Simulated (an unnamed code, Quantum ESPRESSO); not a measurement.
# Screening and band shifts of 1T-SnS2, 1 layer, part 4 of 6

Wanted: polarisability and gap of 1T-SnS2, 1 layer against a perpendicular field.

Quantum ESPRESSO 7.5; plane-wave DFT, vdW-DF-cx, GBRV ultrasoft pseudopotentials made under PBE; geometry and cross-check by the unnamed code with PAW datasets.

So far. Step 6 (Ground state: field 0.1 V/Å): The dipole goes from 0.0000 to 0.0314 e Å, 0.3140 e Å per V/Å. Step 7 (Potential by pp.x): The slope in the vacuum is 0.100 eV/Å for an applied 0.10 V/Å, as it should be.

## 8. SCF with pw.x: field 0.2 V/Å

f2.in

```
&control
  prefix = 'f2'
  outdir = './out'
  pseudo_dir = './pseudo'
  calculation = 'scf'
  tprnfor = .true.
  tefield = .true.
  dipfield = .true.
/
&system
  ibrav = 0
  nat = 3
  ntyp = 2
  ecutwfc = 40
  ecutrho = 200
  input_dft = 'vdw-df-cx'
  occupations = 'smearing'
  smearing = 'fd'
  degauss = 0.004
  edir = 3
  emaxpos = 0.97
  eopreg = 0.04
  eamp = 0.00388938
/
&electrons
  conv_thr = 1e-09
  mixing_beta = 0.4
  electron_maxstep = 120
  mixing_mode = 'plain'
  startingpot = 'file'
/
ATOMIC_SPECIES
  S   32.0600  s_pbe_v1.4.uspp.F.UPF
  Sn  118.7100  sn_pbe_v1.4.uspp.F.UPF
CELL_PARAMETERS angstrom
  3.70263872055919 -0.00000000000000 -0.00000000000000
  -1.85131936027960 3.20657919304017 -0.00000000000000
  -0.00000000000000 -0.00000000000000 18.81516684270000
ATOMIC_POSITIONS crystal
  S   0.666666666667 0.333333333333 0.421447597753
  Sn  0.000000000000 0.000000000000 0.500000011231
  S   0.333333333333 0.666666666667 0.578552391016
K_POINTS automatic
  12 12 1 0 0 0
```

Launch:

```
$ cp -r out/f0.save out/f2.save
$ OMP_NUM_THREADS=1 mpirun -n 4 pw.x -nk 4 -in f2.in > f2.out
```

The program printed:

```text
[banner, memory and clock lines left out]
Program PWSCF v.7.5 starts
[...]
number of electrons       =        26.00
     number of Kohn-Sham states=           17
     kinetic-energy cutoff     =      40.0000  Ry
     charge density cutoff     =     200.0000  Ry
[...]
number of k points=    74  Fermi-Dirac smearing, width (Ry)=  0.0040
[...]
Dense  grid:    72125 G-vectors     FFT dimensions: (  32,  32, 162)
[...]
The initial density is read from file :
[...]
negative rho (up, down):  4.421E-05 0.000E+00
[...]
Starting wfcs are   17 randomized atomic wfcs
[...]
negative rho (up, down):  4.372E-05 0.000E+00
[...]
estimated scf accuracy    <       0.02491257 Ry
[...]
negative rho (up, down):  4.366E-05 0.000E+00
[...]
estimated scf accuracy    <       0.14454149 Ry
[...]
negative rho (up, down):  4.340E-05 0.000E+00
[...]
estimated scf accuracy    <       0.00018715 Ry
[...]
negative rho (up, down):  4.363E-05 0.000E+00
[...]
estimated scf accuracy    <       0.00004758 Ry
[...]
negative rho (up, down):  4.379E-05 0.000E+00
[...]
estimated scf accuracy    <       0.00000118 Ry
[...]
negative rho (up, down):  4.391E-05 0.000E+00
[...]
estimated scf accuracy    <       0.00000073 Ry
[...]
negative rho (up, down):  4.403E-05 0.000E+00
[...]
estimated scf accuracy    <       0.00000020 Ry
[...]
negative rho (up, down):  4.403E-05 0.000E+00
[...]
estimated scf accuracy    <          6.0E-09 Ry
[...]
negative rho (up, down):  4.404E-05 0.000E+00
[...]
estimated scf accuracy    <          8.8E-09 Ry
[...]
negative rho (up, down):  4.404E-05 0.000E+00
[...]
estimated scf accuracy    <          3.0E-09 Ry
[...]
negative rho (up, down):  4.404E-05 0.000E+00
[...]
Computed dipole along edir(3) :
        Dipole                0.1188 Ry au,          0.3020 Debye
        Dipole field          0.0010 Ry au,
        E field amplitude [Ha a.u.]:  3.8894E-03
        Potential amp.        0.1979 Ry
        Total length         34.1333 bohr
[...]
the Fermi energy is    -2.0689 ev
!    total energy              =    -207.27248050 Ry
     estimated scf accuracy    <          4.0E-10 Ry
     smearing contrib. (-TS)   =      -0.00000001 Ry
     internal energy E=F+TS    =    -207.27248049 Ry
[...]
one-electron contribution =    -801.17487444 Ry
     hartree contribution      =     406.84929735 Ry
     xc contribution           =     -59.62765754 Ry
     ewald contribution        =     246.68156066 Ry
     electric field correction =      -0.00080653 Ry
     convergence has been achieved in  11 iterations
     negative rho (up, down):  4.404E-05 0.000E+00
[...]
Total force =     0.006874     Total SCF correction =     0.000128
[...]
```

Hardware: 4 MPI ranks of Arm Neoverse V2, shared host.

Numbers from this step:

- free energy: -2820.0858 eV
- Fermi energy: -2.069 eV
- dipole along the normal: 0.06287 e·Å
- valence top, on the run's zero: -2.859 eV
- conduction bottom, on the run's zero: -1.352 eV

The dipole goes from 0.0000 to 0.0629 e Å, 0.3144 e Å per V/Å.

## 9. Electrostatic potential

f2.pot.in

```
&inputpp
  prefix = 'f2'
  outdir = './out'
  filplot = 'f2.pot.dat'
  plot_num = 11
/
```

Launch:

```
$ OMP_NUM_THREADS=1 mpirun -n 4 pp.x -in f2.pot.in > f2.pot.out
```

Hardware: 4 MPI ranks.

Read from the output:

| Property | Result |
| --- | --- |
| slope of the potential above | 0.2000 eV/Å |
| upper vacuum line continued to the top atoms, over the valence top | 6.719 eV |
| slope of the potential below | 0.2000 eV/Å |
| lower vacuum line continued to the bottom atoms, over the valence top | 7.086 eV |

The slope in the vacuum is 0.200 eV/Å for an applied 0.20 V/Å, as it should be.

## 10. Band structure: field 0.2 V/Å

f2.bands.in

```
&control
  prefix = 'f2.bands'
  outdir = './out'
  pseudo_dir = './pseudo'
  calculation = 'bands'
  tefield = .true.
  dipfield = .true.
/
&system
  ibrav = 0
  nat = 3
  ntyp = 2
  ecutwfc = 40
  ecutrho = 200
  input_dft = 'vdw-df-cx'
  occupations = 'smearing'
  smearing = 'fd'
  degauss = 0.004
  edir = 3
  emaxpos = 0.97
  eopreg = 0.04
  eamp = 0.00388938
  nbnd = 19
/
&electrons
  conv_thr = 1e-07
  mixing_beta = 0.4
  electron_maxstep = 120
  mixing_mode = 'local-TF'
/
ATOMIC_SPECIES
  S   32.0600  s_pbe_v1.4.uspp.F.UPF
  Sn  118.7100  sn_pbe_v1.4.uspp.F.UPF
CELL_PARAMETERS angstrom
  3.70263872055919 -0.00000000000000 -0.00000000000000
  -1.85131936027960 3.20657919304017 -0.00000000000000
  -0.00000000000000 -0.00000000000000 18.81516684270000
ATOMIC_POSITIONS crystal
  S   0.666666666667 0.333333333333 0.421447597753
  Sn  0.000000000000 0.000000000000 0.500000011231
  S   0.333333333333 0.666666666667 0.578552391016
K_POINTS crystal_b
4
  0.0000000000 0.0000000000 0.0000000000 14
  0.5000000000 0.0000000000 0.0000000000 14
  0.3333333333 0.3333333333 0.0000000000 14
  0.0000000000 0.0000000000 0.0000000000 1
```

Launch:

```
$ cp -r out/f2.save out/f2.bands.save
$ cp out/f2.xml out/f2.bands.xml
$ OMP_NUM_THREADS=1 mpirun -n 4 pw.x -nk 4 -in f2.bands.in > f2.bands.out
```

The program printed:

```text
[banner, memory and clock lines left out]
Program PWSCF v.7.5 starts
[citation notice left out]

[...]
bravais-lattice index     =            0
     lattice parameter (alat)  =       6.9970  a.u.
     unit-cell volume          =    1507.5023 (a.u.)^3
     number of atoms/cell      =            3
     number of atomic types    =            2
     number of electrons       =        26.00
     number of Kohn-Sham states=           19
     kinetic-energy cutoff     =      40.0000  Ry
     charge density cutoff     =     200.0000  Ry
     Exchange-correlation= VDW-DF-CX
                           (   1   4  27   0   1   0   0)

[...]
PseudoPot. # 1 for S  read from file:
     ./pseudo/s_pbe_v1.4.uspp.F.UPF
     Pseudo is Ultrasoft + core correction, Zval =  6.0
     Generated by new atomic code, or converted to UPF format
     Using radial grid of  907 points,  6 beta functions with:
                l(1) =   0
                l(2) =   0
                l(3) =   1
                l(4) =   1
                l(5) =   2
                l(6) =   2
     Q(r) pseudized with  8 coefficients,  rinner =    1.300   1.300   1.300
                                                       1.300   1.300

     PseudoPot. # 2 for Sn read from file:
     ./pseudo/sn_pbe_v1.4.uspp.F.UPF
     Pseudo is Ultrasoft + core correction, Zval = 14.0
     Generated by new atomic code, or converted to UPF format
     Using radial grid of  891 points,  6 beta functions with:
                l(1) =   0
                l(2) =   0
                l(3) =   1
                l(4) =   1
                l(5) =   2
                l(6) =   2
     Q(r) pseudized with  8 coefficients,  rinner =    1.350   1.350   1.350
                                                       1.350   1.350

     atomic species   valence    mass     pseudopotential
     S                 6.00    32.06000     S ( 1.00)
     Sn               14.00   118.71000     Sn( 1.00)

     No symmetry found

[...]
number of k points=    43  Fermi-Dirac smearing, width (Ry)=  0.0040
[...]
Dense  grid:    72125 G-vectors     FFT dimensions: (  32,  32, 162)

     Smooth grid:    51545 G-vectors     FFT dimensions: (  30,  30, 144)

     The potential is recalculated from file :
     ./out/f2.bands.save/charge-density

     negative rho (up, down):  4.404E-05 0.000E+00

     %%%%%%%%%%%%%%%%%%%%%%%%%%%%%%%%%%%%%%%%%%%%%%%%%%%%%%%%%%%%%%%%%%%%%%%%
     %                                                                      %
     % You are using vdW-DF, which was implemented by the Thonhauser group. %
     % possible and the two reviews that describe the various versions:     %
     %                                                                      %
     %                                                                      %
     % If you are calculating stress with vdW-DF, please also cite:         %
     %                                                                      %
     %                                                                      %
     %%%%%%%%%%%%%%%%%%%%%%%%%%%%%%%%%%%%%%%%%%%%%%%%%%%%%%%%%%%%%%%%%%%%%%%%

     %%%%%%%%%%%%%%%%%%%%%%%%%%%%%%%%%%%%%%%%%%%%%%%%%%%%%%%%%%%%%%%%%%%%%%%%
     %                                                                      %
     %  vdW-DF NEWS:                                                        %
     %                                                                      %
     %  * vdW-DF3 is now available. DOI: 10.1021/acs.jctc.0c00471           %
     %    use with input_dft = 'vdW-DF3-opt1' or 'vdW-DF3-opt2'             %
     %                                                                      %
     %  * Unscreened and range-separated hybrid vdW-DF-cx functionals       %
     %    DOI: 10.1063/1.4986522 and 10.1088/1361-648X/ac2ad2               %
     %    use with input_dft = 'vdW-DF-cx0'    and 'vdW-DF-ahcx'            %
     %  * Unscreened and range-separated hybrid vdW-DF2-b86r functionals    %
     %    DOI: 10.1063/1.4986522 and DOI: 10.1103/PhysRevX.12.041003        %
     %    use with input_dft = 'vdW-DF2-br0' and 'vdW-DF2-ahbr'             %
     %                                                                      %
     %%%%%%%%%%%%%%%%%%%%%%%%%%%%%%%%%%%%%%%%%%%%%%%%%%%%%%%%%%%%%%%%%%%%%%%%

     Adding external electric field

     Computed dipole along edir(3) :
        Dipole                0.1188 Ry au,          0.3020 Debye
        Dipole field          0.0010 Ry au,

        E field amplitude [Ha a.u.]:  3.8894E-03
        Potential amp.        0.1979 Ry
        Total length         34.1333 bohr

     Starting wfcs are   17 randomized atomic wfcs +    2 random wfcs

     Band Structure Calculation
     Davidson diagonalization with overlap

     ethr =  3.85E-10,  avg # of iterations = 64.1

     End of band structure calculation

          k = 0.0000 0.0000 0.0000 (  6389 PWs)   bands (ev):

   -23.5502 -23.5502 -23.5158 -23.4914 -23.4914 -16.1296 -14.4208  -7.7114
    -3.6059  -3.3370  -3.3370  -2.9579  -2.9579  -0.6341   0.8932   2.4709
     2.4709   2.7014   3.6069

          k = 0.0357 0.0206 0.0000 (  6387 PWs)   bands (ev):

   -23.5509 -23.5495 -23.5153 -23.4920 -23.4914 -16.1161 -14.4110  -7.7154
    -3.6030  -3.4588  -3.3876  -3.0081  -2.9361  -0.5648   0.9776   2.4134
     2.5028   2.7461   3.6285

[...]
```

Hardware: 4 MPI ranks.

Read from the output:

```
valence top, on the run's zero : -2.856 eV
gap by band count              : 1.504 eV
```

Band numbers count within the set of bands kept for display. The electronic bands at the labelled points (eV, zero at the highest filled level of the SCF mesh; v1 is the highest filled band, c1 the lowest empty one):

```
  point     v4     v3     v2     v1    c1    c2    c3    c4
      Γ  -0.48  -0.48  -0.10  -0.10  2.22  3.75  5.33  5.33
halfway  -1.62  -1.54  -0.52  -0.06  2.47  4.80  6.03  6.29
      M  -2.18  -1.92  -0.43  -0.23  1.51  4.75  6.36  6.41
halfway  -2.95  -2.23  -0.65  -0.39  2.24  5.77  6.15  6.62
      K  -3.43  -3.02  -0.58  -0.55  2.59  6.13  6.15  7.40
halfway  -2.57  -1.22  -0.75  -0.28  2.76  5.45  5.79  6.23
      Γ  -0.48  -0.48  -0.10  -0.10  2.22  3.75  5.33  5.33
```

Upper empty bands that drop with the field can be states of the vacuum, held by the sawtooth; they depend on the cell's width.

Along this path the valence top lies between Γ and M and the conduction bottom at M.

## 11. SCF with pw.x: field 0.3 V/Å

f3.in, as its differences from the input of step 8:

```diff
@@ -1,3 +1,3 @@
 &control
-  prefix = 'f2'
+  prefix = 'f3'
   outdir = './out'
@@ -22,3 +22,3 @@
   eopreg = 0.04
-  eamp = 0.00388938
+  eamp = 0.00583407
 /
```

Launch:

```
$ cp -r out/f0.save out/f3.save
$ OMP_NUM_THREADS=1 mpirun -n 4 pw.x -nk 4 -in f3.in > f3.out
```

The program printed:

```text
[banner, memory and clock lines left out]
Program PWSCF v.7.5 starts
[...]
number of electrons       =        26.00
     number of Kohn-Sham states=           17
     kinetic-energy cutoff     =      40.0000  Ry
     charge density cutoff     =     200.0000  Ry
[...]
number of k points=    74  Fermi-Dirac smearing, width (Ry)=  0.0040
[...]
Dense  grid:    72125 G-vectors     FFT dimensions: (  32,  32, 162)
[...]
The initial density is read from file :
[...]
negative rho (up, down):  4.421E-05 0.000E+00
[...]
Starting wfcs are   17 randomized atomic wfcs
[...]
negative rho (up, down):  4.320E-05 0.000E+00
[...]
estimated scf accuracy    <       0.05634545 Ry
[...]
negative rho (up, down):  4.302E-05 0.000E+00
[...]
estimated scf accuracy    <       0.33336786 Ry
[...]
negative rho (up, down):  4.261E-05 0.000E+00
[...]
estimated scf accuracy    <       0.00050616 Ry
[...]
negative rho (up, down):  4.308E-05 0.000E+00
[...]
estimated scf accuracy    <       0.00012849 Ry
[...]
negative rho (up, down):  4.340E-05 0.000E+00
[...]
estimated scf accuracy    <       0.00000227 Ry
[...]
negative rho (up, down):  4.364E-05 0.000E+00
[...]
estimated scf accuracy    <       0.00000071 Ry
[...]
negative rho (up, down):  4.382E-05 0.000E+00
[...]
estimated scf accuracy    <       0.00000019 Ry
[...]
negative rho (up, down):  4.384E-05 0.000E+00
[...]
estimated scf accuracy    <       0.00000002 Ry
[...]
negative rho (up, down):  4.385E-05 0.000E+00
[...]
estimated scf accuracy    <       0.00000002 Ry
[...]
negative rho (up, down):  4.384E-05 0.000E+00
[...]
Computed dipole along edir(3) :
        Dipole                0.1783 Ry au,          0.4531 Debye
        Dipole field          0.0015 Ry au,
        E field amplitude [Ha a.u.]:  5.8341E-03
        Potential amp.        0.2968 Ry
        Total length         34.1333 bohr
[...]
the Fermi energy is    -2.0568 ev
!    total energy              =    -207.27305878 Ry
     estimated scf accuracy    <          1.0E-09 Ry
     smearing contrib. (-TS)   =      -0.00000001 Ry
     internal energy E=F+TS    =    -207.27305876 Ry
[...]
one-electron contribution =    -801.17107122 Ry
     hartree contribution      =     406.84580060 Ry
     xc contribution           =     -59.62753378 Ry
     ewald contribution        =     246.68156066 Ry
     electric field correction =      -0.00181501 Ry
     convergence has been achieved in  10 iterations
     negative rho (up, down):  4.384E-05 0.000E+00
[...]
Total force =     0.007751     Total SCF correction =     0.000098
[...]
```

Numbers from this step:

| Property | Result |
| --- | --- |
| free energy | -2820.0936 eV |
| Fermi energy | -2.057 eV |
| dipole along the normal | 0.09433 e·Å |
| valence top, on the run's zero | -2.846 eV |
| conduction bottom, on the run's zero | -1.340 eV |
| gap by band count | 1.507 eV |

The dipole goes from 0.0000 to 0.0943 e Å, 0.3144 e Å per V/Å.

## 12. Electrostatic potential

f3.pot.in

```
&inputpp
  prefix = 'f3'
  outdir = './out'
  filplot = 'f3.pot.dat'
  plot_num = 11
/
```

Launch:

```
$ OMP_NUM_THREADS=1 mpirun -n 4 pp.x -in f3.pot.in > f3.pot.out
```

Numbers from this step:

* slope of the potential above: 0.3000 eV/Å
* upper vacuum line continued to the top atoms, over the valence top: 6.630 eV
* slope of the potential below: 0.3000 eV/Å
* lower vacuum line continued to the bottom atoms, over the valence top: 7.181 eV

The slope in the vacuum is 0.300 eV/Å for an applied 0.30 V/Å, as it should be.

Each curve counts from the valence top of its own run.

The potential energy (potential at 0 V/Å) oscillates, so the rows of the table below give means over windows of 1 Å about each position, cut where the curve ends. Its maxima inside the range that stand out by 2 % of the span (Å: eV): 8.6: -4.28, 10.2: -4.28. Its minima: 8.0: -8.18, 9.4: -11.6, 10.8: -8.18.

The runs together. Table of potential energy by z; means over each step:

```
z (Å)  potential at 0 V/Å (eV)  potential at 0.1 V/Å (eV)  potential at 0.2 V/Å (eV)  potential at 0.3 V/Å (eV)
    0                     6.90                       6.30                       5.69                       5.09
    1                     6.90                       6.30                       5.70                       5.10
    2                     6.90                       6.40                       5.90                       5.40
    3                     6.90                       6.50                       6.10                       5.70
    4                     6.90                       6.60                       6.30                       6.00
    5                     6.89                       6.69                       6.49                       6.29
    6                     6.75                       6.64                       6.54                       6.43
    7                     3.78                       3.74                       3.71                       3.67
    8                    -6.27                      -6.28                      -6.29                      -6.30
    9                    -8.19                      -8.20                      -8.20                      -8.20
   10                    -7.02                      -7.02                      -7.01                      -7.00
   11                    -5.44                      -5.43                      -5.42                      -5.41
   12                     5.11                       5.15                       5.20                       5.24
   13                     6.81                       6.94                       7.06                       7.19
   14                     6.90                       7.12                       7.34                       7.56
   15                     6.90                       7.22                       7.54                       7.86
   16                     6.90                       7.32                       7.74                       8.16
   17                     6.90                       7.42                       7.94                       8.46
   18                     6.90                       7.46                       8.02                       8.58
```

(Part 4 of 6 ends here.)

[Logs are printed without paths, hosts, clocks, repeated set-up lines and the standing remarks that a program may print on its own settings, such as how far it seeks lower states.]

[Hosts, paths, dates, database ids (printed as entryN), source tags and the programs' standing remarks are cut or masked in the printed files.]

[Maps of the electrostatic potential energy from the unnamed code leave out the sawtooth potential of an applied field or a dipole correction, so their vacuum need not be flat; planar profiles and work functions include it.]
